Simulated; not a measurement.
## Second-order optical response of CdS (Greenockite)

Aim: the second-order susceptibility of CdS (Greenockite), which has no centre of inversion. The cell comes from an older database entry, whose edges can differ from later determinations, mostly by under a per cent.

Main program and level: unnamed code; DFT, PBE, plane-wave PAW, default files, scalar-relativistic, independent-particle optical response without local fields.

The database entry behind the starting cell differs from later determinations by our own check (about 0.35 % long), so it need not match the best structure at ambient conditions.

## Step 1: Starting point

Symmetry: P6_3mc, No. 186, hexagonal system. The conventional cell has a = 4.150 Å, b = 4.150 Å, c = 6.737 Å, α = 90.00°, β = 90.00°, γ = 120.00°. Nearest to Cd lie 4 S at 2.53 to 2.54 Å. Nearest to S lie 4 Cd at 2.53 to 2.54 Å. Farther neighbours and most contacts between anions are not listed.

## Step 2: Ground state and bands

The self-consistent density comes first; it also tells whether there is a gap, which decides the occupations and the need for a Drude term.

This step: DFT, PBE, plane-wave PAW, default files, scalar-relativistic, ground state.

The input, input.yaml:

```yaml
crystal:
  lattice:
    - [4.15, 0.0, 0.0]
    - [-2.075, 3.5940054257, 0.0]
    - [0.0, 0.0, 6.737]
  atoms:
    - { symbol: Cd, position: [0.6666666667, 0.3333333333, 0.5] }
    - { symbol: Cd, position: [0.3333333333, 0.6666666667, 0.0] }
    - { symbol: S, position: [0.6666666667, 0.3333333333, 0.875] }
    - { symbol: S, position: [0.3333333333, 0.6666666667, 0.375] }
kpoints:
  mp_grid: { grid: [6, 6, 4] }
  band_path:
    path:
      - [[0.0, 0.0, 0.0], [0.5, 0.0, 0.0], [0.33333333, 0.33333333, 0.0], [0.0, 0.0, 0.0], [0.0, 0.0, 0.5], [0.5, 0.0, 0.5], [0.33333333, 0.33333333, 0.5], [0.0, 0.0, 0.5]]
      - [[0.5, 0.0, 0.5], [0.5, 0.0, 0.0]]
      - [[0.33333333, 0.33333333, 0.0], [0.33333333, 0.33333333, 0.5]]
    npoints: 6
scf:
  occupations: { method: fermi_dirac, width: 0.05 }
  n_extra_bands: 8
hamiltonian:
  xc: pbe
  pseudopotentials: { kind: paw }
output:
  forces: true
  stress: true
  populations: true
  write_bands: true
  write_density: true
  write_potential: true
  elf: true
  volumetric_format: npy
```

Run with:

```sh
dft run input.yaml --threads 4 --pin off --max-ram 8192MiB --backend cpu --events-out ev --progress --plain --runs-dir out
```

Numbers of over 12 decimals in the logs are rounded to 6 here.

The log of the run:

```text
[...]
Crystal: 4 atoms, lattice volume = 100.483 Å³
Basis set: ecut = 420 eV, 1973 PW (Γ), exchange–correlation on 60×60×96 points (8 copies of the dense FFT grid, shifted against one another)
Bands: 34, of which v1, the nominal top of the filled ones, is band 26 counted from 1 (25 counted from 0)
[...]
Space group: P63mc (ITA 186), of the structure as read, at distance tolerance 4.6e-5 Å
k-points: 21 of 144 (time reversal used)
[...]
preconditioner: auto → Resta (q_TF=auto, 2.445 Å⁻¹)  ε∞=4.3  [insulator: Δε(μ)=1.190 eV  Ē_g=12.325 eV  σ=0.050 eV  W_gap=1.00  n_scr=22 (ndim 8)  ℏωp=22.2 eV  f_vac=0.131  D(μ)=0.00/eV (n_scr^D=0)  ε∞_Penn≈4.3]
[...]
SCF 1 converged in 6 iterations: F = -18315.636321 eV  dr2 = 8.54e-9
[...]
SCF converged after 6 iterations
Free energy (F): -18315.636321 eV
[...]
Fermi energy:    7.358064 eV
[...]
```

Wall time 7.7 s (4 threads of Arm Neoverse N1, shared host); peak memory 0.43 GiB.

Numbers from this step:

| Property | Result |
| --- | --- |
| free energy | -18315.6363 eV |
| Fermi energy | 7.358 eV |
| gap by band count | 1.196 eV |
| electrons | 52 |
| symmetry operations | 12 |
| pressure | 2.075 GPa |
| volume | 100.5 Å³ |
| gap on the path | 1.196 eV |
| least direct gap on the path | 1.196 eV |

There is a gap, 1.20 eV on the path. The cell is left with a pressure of 2.1 GPa and forces up to 0.07 eV/Å, as it stands unrelaxed at this level.

## Step 3: Spectrum

The spectrum is a sum over vertical transitions between filled and empty bands at the fixed density, so many empty bands are needed.

This step: DFT, PBE, plane-wave PAW, default files, scalar-relativistic, independent-particle optical response without local fields.

input.yaml, the sections that differ from step 2:

```yaml
kpoints:
  mp_grid: { grid: [6, 6, 4] }
scf:
  occupations: { method: fixed }
output:
  optics:
    e_range: [0, 20]
    de: 0.05
    sigma: 0.1
    nscf_kmesh: { grid: [9, 9, 4] }
    bands: { spectra_wanted_up_to: 20 }
# crystal, hamiltonian: as in step 2
```

The log of the run:

```text
[...]
Crystal: 4 atoms, lattice volume = 100.483 Å³
Basis set: ecut = 420 eV, 1973 PW (Γ)
Bands: 32, of which v1, the nominal top of the filled ones, is band 26 counted from 1 (25 counted from 0)
Symmetry: 12 space group operations
[...]
k-points: 21 of 144 (time reversal used)
[...]
SCF iter   1: F=—  HF=-18315.634653 eV  |F-HF|=—  |Δ(HF+E_count)|=         —  Δρ=5.90e-4  dr2=4.17e-4  ethr=1.77e-3  ⟨swp⟩=4.9  Hψ=2273  notcnv=0  defer=82
[...]
SCF iter   9: F=-18315.636369 eV  HF=-18315.636369 eV  |F-HF|=3.64e-12  |Δ(HF+E_count)|=  6.91e-11  Δρ=3.27e-8  dr2=1.70e-12  ethr=1.00e-12  ⟨swp⟩=8.0  Hψ=2427  notcnv=0
SCF 1 converged in 9 iterations: F = -18315.636369 eV  dr2 = 1.70e-12
[...]
NSCF: frozen V_eff on 36 k-points
[...]
output.optics: what the bands over the 74 summed would add to eps1, eps2 and the energy-loss function is held between a lower and an upper bound (7 Lanczos steps). eps1, eps2 and their loss function (loss_summed_bands) are given on every row as the summed bands alone make them. Along an axis, on a row where the two bounds hold the loss function to about 1 % of the greater of itself and 0.5 % of |1/eps|, its cell (loss_completed) is given, with the completed eps1 and eps2 that it is formed of (a cell that is left empty reads nan in the table and null in the record). The two bounds hold it so along every axis on all 401 rows up to 20.000 eV. [rest of the remark cut]
SCF converged after 9 iterations
Free energy (F): -18315.636369 eV
[...]
Internal energy: -18315.636369 eV  (E = F + TS)
E sigma→0 (E₀):  -18315.636369 eV
Fermi energy:    6.732522 eV
[...]
--- Band table (eV; the first three rows and the last of 21) ---
  k-point 0: bands = [... 22 lower, 5.9772, 6.6895, 6.7325, 6.7325, 7.9281, 9.5230, 13.1917, 13.1917, ... 2 higher]
  k-point 1: bands = [... 22 lower, 6.0815, 6.0815, 6.6150, 6.6150, 8.8123, 9.5958, 13.0354, 13.2613, ... 2 higher]
  k-point 2: bands = [... 22 lower, 6.3416, 6.3416, 6.3416, 6.3416, 9.5733, 9.5733, 12.9041, 12.9041, ... 2 higher]
  k-point 20: bands = [... 22 lower, 4.3588, 4.3588, 5.6308, 5.6308, 11.1202, 11.1202, 12.8229, 12.8229, ... 2 higher]
```

The job ended after 2.1 min (4 threads; peak memory 1.3 GiB; 8 min of CPU time).

Reading the cycles: dr2 is the Hartree energy of the density residual (eV), the measure of convergence; HF is the Harris–Foulkes estimate of the energy, which meets the free energy F at convergence.

Read-outs, printed or worked out from the files:

```
electronic dielectric constant ε∞, mean over x, y and z (by symmetry where fewer were run)                                                          : 6.397
absorption onset, first axis (α over 10⁴ cm⁻¹, or the direct gap if that lies higher)                                                               : 1.235 eV
main peak of Im epsilon, first axis                                                                                                                 : 6.691 eV
photocurrent from vertical transitions in a film 500 nm thick on a perfect mirror (two passes), AM1.5G, no front reflection, all carriers collected : 37.86 mA/cm²
least direct gap on the mesh                                                                                                                        : 1.196 eV
bands summed                                                                                                                                        : 74
spectra valid up to                                                                                                                                 : 30.77 eV
program's estimate of the k-sum error in Im epsilon                                                                                                 : 0.04 %
electrons in the f-sum                                                                                                                              : 26.02
```

The Im ε has structure finer than the step of the table below, so its rows give means over 0.5 eV, whole bins alone (the curve runs from 0 to 20 eV). Peaks (eV: height): E ∥ x or y 5.70: 7.53, 6.70: 10.00, 7.75: 8.39; E ∥ z 4.45: 9.22, 6.70: 10.5, 7.80: 8.60.

The Im ε by photon energy; means over each step:

```tsv
photon energy (eV)	E ∥ x or y	E ∥ z
0.5	0	0
1.0	0.0703	0.0380
1.5	1.07	1.05
2.0	1.45	1.56
2.5	1.63	1.78
3.0	1.92	2.03
3.5	3.18	2.51
4.0	4.82	4.08
4.5	6.32	8.59
5.0	6.17	7.77
5.5	6.60	5.66
6.0	5.64	4.45
6.5	8.61	8.90
7.0	7.02	7.08
7.5	7.46	6.70
8.0	6.35	6.89
8.5	3.36	3.42
9.0	2.86	2.58
9.5	2.23	2.29
10.0	1.87	2.17
10.5	1.65	1.71
11.0	1.77	1.54
11.5	1.43	1.45
12.0	1.02	0.997
12.5	0.953	0.874
13.0	1.03	1.07
13.5	0.813	0.877
14.0	1.07	1.09
14.5	0.921	0.959
15.0	0.740	0.726
15.5	0.661	0.672
16.0	0.652	0.619
16.5	0.500	0.477
17.0	0.487	0.465
17.5	0.544	0.489
18.0	0.399	0.337
18.5	0.371	0.348
19.0	0.550	0.534
19.5	0.601	0.647
```

## Step 4: Second-order susceptibility

Perturbation theory gives the static χ(2) as a third derivative of the energy, with local fields and without empty bands; it vanishes with a centre of inversion.

This step: DFT, PBE, plane-wave PAW, default files, scalar-relativistic, static second-order response by perturbation theory.

input.yaml: that of step 3 with these lines changed.

```diff
@@ -17,8 +17,3 @@
   pseudopotentials: { kind: paw }
-output:
-  optics:
-    e_range: [0, 20]
-    de: 0.05
-    sigma: 0.1
-    nscf_kmesh: { grid: [9, 9, 4] }
-    bands: { spectra_wanted_up_to: 20 }
+dielectric:
+  raman: true
```

The log of the run:

```text
[...]
Crystal: 4 atoms, lattice volume = 100.483 Å³
Basis set: ecut = 420 eV, 1973 PW (Γ), exchange–correlation on 60×60×96 points (8 copies of the dense FFT grid, shifted against one another)
Bands: 32, of which v1, the nominal top of the filled ones, is band 26 counted from 1 (25 counted from 0)
[...]
k-points: 47 of 144 (irreducible under 2 space group operations, time reversal used)
[...]
SCF 1 converged in 8 iterations: F = -18315.636321 eV  dr2 = 2.48e-11
[...]
DFPT response loops at Γ: preconditioner auto → Resta (q_TF=auto, 2.445 Å⁻¹)  ε∞=7.1 (no band partly filled); β = 1.00, the filter's whole step (`scf.mixing.beta` (0.50) is not read by the response loops at its default; to damp them type it under 1.00, their step now; it binds the ground state too); Broyden in place of MSR1
[...]
Bands: 27, of which v1, the nominal top of the filled ones, is band 26 counted from 1 (25 counted from 0)
k-points: 90
[...]
SCF 1 converged in 7 iterations: F = -18315.623796 eV  dr2 = 2.56e-11
[...]
SCF converged after 8 iterations
Free energy (F): -18315.636321 eV
[...]
Fermi energy:    6.732522 eV
[...]
ε∞ (high-frequency dielectric tensor):
[...]
solved inside a basis spanned on kpoints, on 10×10×6 k-points transformed towards the longest dipole: ε∞ is read to err by 2.7e-2, Z* by 2.9e-2 e (field_mesh: kpoints solves on kpoints); Z* is corrected for what the basis lacks
[...]
```

It took 12 min on 4 threads; peak memory 2.1 GiB.

Read-outs, printed or worked out from the files:

* largest chi(2) component at low energy: 33.75 pm/V

Static second-order susceptibility; symmetry ties some of these components together. Chi2, by row:

```tsv
component	χ(2) (pm/V)	d (pm/V)
xxz	-19	-9.5
yyz	-19	-9.5
zzz	33.75	16.88
```

## Step 5: Summary of results

```
gap on the path                                                                                                                                     : 1.20 eV
least direct gap on the path                                                                                                                        : 1.20 eV
electronic dielectric constant ε∞, mean over x, y and z (by symmetry where fewer were run) (independent particles)                                  : 6.40
absorption onset, first axis (α over 10⁴ cm⁻¹, or the direct gap if that lies higher)                                                               : 1.23 eV
main peak of Im epsilon, first axis                                                                                                                 : 6.69 eV
photocurrent from vertical transitions in a film 500 nm thick on a perfect mirror (two passes), AM1.5G, no front reflection, all carriers collected : 37.9 mA/cm²
largest chi(2) component at low energy (second-order susceptibility)                                                                                : 33.8 pm/V
```

**Reading.** The largest component at low energy is 33.8 pm/V. In the base spectrum excitons and phonon-assisted transitions are missing, and so are local fields; PBE gaps are as a rule too small, which pulls the onset down and ε∞ up. In the base run ε includes the program's bounded estimate of what the bands above those summed add.

[Logs are printed without paths, hosts, clocks, repeated set-up lines and the standing remarks that a program may print on its own settings, such as how far it seeks lower states.]

[Hosts, paths, dates, database ids (printed as entryN), source tags and the programs' standing remarks are cut or masked in the printed files.]
